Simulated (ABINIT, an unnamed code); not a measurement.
# AlN (P6_3mc): response to strain, field and displacements, part 3 of 4

Aim: elastic and dielectric response of AlN (P6_3mc).

ABINIT 10.8.3; DFT LDA, scalar-relativistic, plane waves, PseudoDojo norm-conserving pseudopotentials.

So far. Step 6 (Zone-centre response): The acoustic modes at Γ come out as far as 0.3 cm⁻¹ from zero, where they should vanish, a small numerical error; the Born charges miss their sum rule by 0.0013 e, which is good. Step 7 (Zone-centre analysis): The rule moves no optical mode by more than 0.1 cm⁻¹. The relaxed cell has a = 3.091, c = 4.951 Å (conventional setting).

The database entry behind the starting cell differs from later determinations by our own check (inner coordinate u about 0.002 short), so it need not match the best structure at ambient conditions.

## Step 8: Sum rules set otherwise (asr 0)

Without the rule the raw error of the acoustic modes shows.

anaddb.abi

```
ddb_filepath "gamma_DDB"
output_file "anaddb.abo"
outdata_prefix "anaddb"
asr 0
chneut 0
enunit 2
eivec 1
nph1l 1
qph1l 0.0 0.0 0.0 1.0
dieflag 3
nph2l 3
qph2l 
    1.0 0.0 0.0 0.0
    0.0 0.0 1.0 0.0
    1.0 1.0 1.0 0.0
elaflag 3
instrflag 1
piezoflag 3
```

mrgddb.in

```
gamma_DDB
merged
2
dfpt_gammao_DS2_DDB
gso_DDB
```

Started as:

```
$ mrgddb < mrgddb.in > mrgddb.log
$ OMP_NUM_THREADS=1 anaddb anaddb.abi > anaddb.log
```

anaddb.abo, the main output file:

```text
[banners, grids, parts of the stress and lines that vanish by symmetry left out]
-outvars_anaddb: echo values of input variables ----------------------

 Flags :
[...]
Dielectric Tensor and Effective Charges
[...]
Effective charge tensors after
[...]
Phonon wavevector (reduced coordinates) :  0.00000  0.00000  0.00000
 Phonon energies in Hartree :
[...]
Phonon energies in meV     :
-  3.028042E-02  3.643510E-02  3.643521E-02  2.994645E+01  2.994645E+01
-  6.817544E+01  7.653920E+01  8.214155E+01  8.214155E+01  8.359800E+01
-  8.359800E+01  9.031291E+01
 Phonon frequencies in cm-1    :
-  2.442280E-01  2.938689E-01  2.938698E-01  2.415344E+02  2.415344E+02
-  5.498720E+02  6.173303E+02  6.625163E+02  6.625163E+02  6.742634E+02
-  6.742634E+02  7.284228E+02
 Phonon frequencies in Thz     :
-  7.321772E-03  8.809968E-03  8.809994E-03  7.241020E+00  7.241020E+00
-  1.648475E+01  1.850710E+01  1.986174E+01  1.986174E+01  2.021391E+01
-  2.021391E+01  2.183756E+01
 Phonon energies in Kelvin  :
-  3.513896E-01  4.228118E-01  4.228130E-01  3.475142E+02  3.475142E+02
-  7.911432E+02  8.882005E+02  9.532131E+02  9.532131E+02  9.701146E+02
-  9.701146E+02  1.048038E+03
[...]
-  1  0.00000000E+00  0.00000000E+00  2.58687340E-03
-     0.00000000E+00  0.00000000E+00  0.00000000E+00
-  2  0.00000000E+00  0.00000000E+00  2.58687340E-03
-     0.00000000E+00  0.00000000E+00  0.00000000E+00
-  3  0.00000000E+00  0.00000000E+00  2.58687225E-03
-     0.00000000E+00  0.00000000E+00  0.00000000E+00
-  4  0.00000000E+00  0.00000000E+00  2.58687225E-03
-     0.00000000E+00  0.00000000E+00  0.00000000E+00
[...]
-  1  0.00000000E+00  2.58687349E-03  0.00000000E+00
-     0.00000000E+00  0.00000000E+00  0.00000000E+00
-  2  0.00000000E+00  2.58687349E-03  0.00000000E+00
-     0.00000000E+00  0.00000000E+00  0.00000000E+00
-  3  0.00000000E+00  2.58687207E-03  0.00000000E+00
-     0.00000000E+00  0.00000000E+00  0.00000000E+00
-  4  0.00000000E+00  2.58687207E-03  0.00000000E+00
-     0.00000000E+00  0.00000000E+00  0.00000000E+00
[...]
-  1  2.58687349E-03  0.00000000E+00  0.00000000E+00
-     0.00000000E+00  0.00000000E+00  0.00000000E+00
-  2  2.58687349E-03  0.00000000E+00  0.00000000E+00
-     0.00000000E+00  0.00000000E+00  0.00000000E+00
-  3  2.58687207E-03  0.00000000E+00  0.00000000E+00
-     0.00000000E+00  0.00000000E+00  0.00000000E+00
-  4  2.58687207E-03  0.00000000E+00  0.00000000E+00
-     0.00000000E+00  0.00000000E+00  0.00000000E+00
[...]
-  1  0.00000000E+00  2.68709972E-03  0.00000000E+00
-     0.00000000E+00  0.00000000E+00  0.00000000E+00
-  2  0.00000000E+00 -2.68709972E-03  0.00000000E+00
-     0.00000000E+00  0.00000000E+00  0.00000000E+00
[...]
-     1          0.000000     0.000000    -0.000635     0.000635
-     2         -0.000000    -0.000556    -0.000000     0.000556
-     3         -0.000556     0.000000    -0.000000     0.000556
-     4          0.000000     0.000000     0.000000     0.000000
-     5         -0.000000     0.000000    -0.000000     0.000000
[...]
-     8          0.000000    -0.000000     0.000000     0.000000
[...]
-   1     Real    0.0000E+00  0.0000E+00  1.0802E-11  0.0000E+00  0.0000E+00  0.0000E+00  1.0802E-11
[...]
-   2     Real    0.0000E+00  8.2740E-12  0.0000E+00  0.0000E+00  0.0000E+00  0.0000E+00  8.2740E-12
[...]
-   3     Real    8.2740E-12  0.0000E+00  0.0000E+00  0.0000E+00  0.0000E+00  0.0000E+00  8.2740E-12
[...]
-   4     Real    0.0000E+00  0.0000E+00  0.0000E+00  0.0000E+00  0.0000E+00  0.0000E+00  0.0000E+00
[...]
-   5     Real    0.0000E+00  0.0000E+00  0.0000E+00  0.0000E+00  0.0000E+00  0.0000E+00  0.0000E+00
[...]
-   8     Real    0.0000E+00  0.0000E+00  0.0000E+00  0.0000E+00  0.0000E+00  0.0000E+00  0.0000E+00
[...]
-   9     Real    0.0000E+00  0.0000E+00  0.0000E+00  0.0000E+00  0.0000E+00  0.0000E+00  0.0000E+00
[...]
-  10     Real    0.0000E+00  7.4977E-04  0.0000E+00 -5.2074E-10  0.0000E+00  0.0000E+00  7.4977E-04
[...]
-  11     Real    7.4977E-04  0.0000E+00  0.0000E+00  5.2074E-10  0.0000E+00  0.0000E+00  7.4977E-04
[...]
Phonon at Gamma, with non-analyticity in the
[...]
Phonon energies in Hartree :
[...]
Phonon energies in meV     :
[...]
-  9.031291E+01  1.130011E+02
 Phonon frequencies in cm-1    :
[...]
-  7.284228E+02  9.114155E+02
 Phonon frequencies in Thz     :
[...]
-  2.183756E+01  2.732355E+01
 Phonon energies in Kelvin  :
[...]
-  1.048038E+03  1.311323E+03
[...]
Phonon at Gamma, with non-analyticity in the
[...]
Phonon energies in Hartree :
[...]
Phonon energies in meV     :
[...]
-  9.031291E+01  1.099855E+02
 Phonon frequencies in cm-1    :
[...]
-  7.284228E+02  8.870931E+02
 Phonon frequencies in Thz     :
[...]
-  2.183756E+01  2.659438E+01
 Phonon energies in Kelvin  :
[...]
-  1.048038E+03  1.276329E+03
[...]
-  4  3.75483637E-07  2.58687205E-03  0.00000000E+00
-     0.00000000E+00  0.00000000E+00  0.00000000E+00
[...]
-  1  2.58687347E-03 -3.75483844E-07  0.00000000E+00
-     0.00000000E+00  0.00000000E+00  0.00000000E+00
-  2  2.58687347E-03 -3.75483844E-07  0.00000000E+00
-     0.00000000E+00  0.00000000E+00  0.00000000E+00
-  3  2.58687205E-03 -3.75483637E-07  0.00000000E+00
-     0.00000000E+00  0.00000000E+00  0.00000000E+00
-  4  2.58687205E-03 -3.75483637E-07  0.00000000E+00
-     0.00000000E+00  0.00000000E+00  0.00000000E+00
[...]
-  1  0.00000000E+00 -2.68709972E-03  0.00000000E+00
-     0.00000000E+00  0.00000000E+00  0.00000000E+00
[...]
Phonon at Gamma, with non-analyticity in the
[...]
Phonon energies in Hartree :
[...]
Phonon energies in meV     :
-  3.050348E-02  3.643515E-02  3.674487E-02  2.994645E+01  2.994645E+01
-  6.817544E+01  7.886756E+01  8.214155E+01  8.214155E+01  8.359800E+01
-  9.031291E+01  1.120937E+02
 Phonon frequencies in cm-1    :
-  2.460271E-01  2.938693E-01  2.963674E-01  2.415344E+02  2.415344E+02
-  5.498720E+02  6.361097E+02  6.625163E+02  6.625163E+02  6.742634E+02
-  7.284228E+02  9.040968E+02
 Phonon frequencies in Thz     :
-  7.375708E-03  8.809981E-03  8.884870E-03  7.241020E+00  7.241020E+00
-  1.648475E+01  1.907009E+01  1.986174E+01  1.986174E+01  2.021391E+01
-  2.183756E+01  2.710414E+01
 Phonon energies in Kelvin  :
-  3.539782E-01  4.228124E-01  4.264065E-01  3.475142E+02  3.475142E+02
-  7.911432E+02  9.152200E+02  9.532131E+02  9.532131E+02  9.701146E+02
-  1.048038E+03  1.300794E+03
[...]
-  3  3.72948280E-03  0.00000000E+00  0.00000000E+00
-     0.00000000E+00  0.00000000E+00  0.00000000E+00
-  4 -3.72948280E-03  0.00000000E+00  0.00000000E+00
-     0.00000000E+00  0.00000000E+00  0.00000000E+00
[...]
Direction                     Dielectric constant
[...]
Elastic Tensor (clamped ion) (unit:10^2GP):
[...]
Elastic Tensor (relaxed ion) (unit:10^2GP):
[...]
Calculation of the tensor related to piezoelectric effetc
[...]
Proper piezoelectric constants (clamped ion) (unit:c/m^2)
[...]
Proper piezoelectric constants (relaxed ion) (unit:c/m^2)
[...]
-0.35957171      0.00000000      0.00000004
     -0.00000000     -0.00000000     -0.00000000
-
```

Zone-centre frequencies as printed; negative means imaginary. Modes:

```
mode  frequency (cm⁻¹)
   1              0.24
   2              0.29
   3              0.29
   4             241.5
   5             241.5
   6             549.9
   7             617.3
   8             662.5
   9             662.5
  10             674.3
  11             674.3
  12             728.4
```

[end of part 3 of 4]

[Host names and launcher messages were left out of these logs when they were recorded.]

[Logs are printed without paths, hosts, clocks, repeated set-up lines and the standing remarks that a program may print on its own settings, such as how far it seeks lower states.]

[Hosts, paths, dates, database ids (printed as entryN), source tags and the programs' standing remarks are cut or masked in the printed files.]
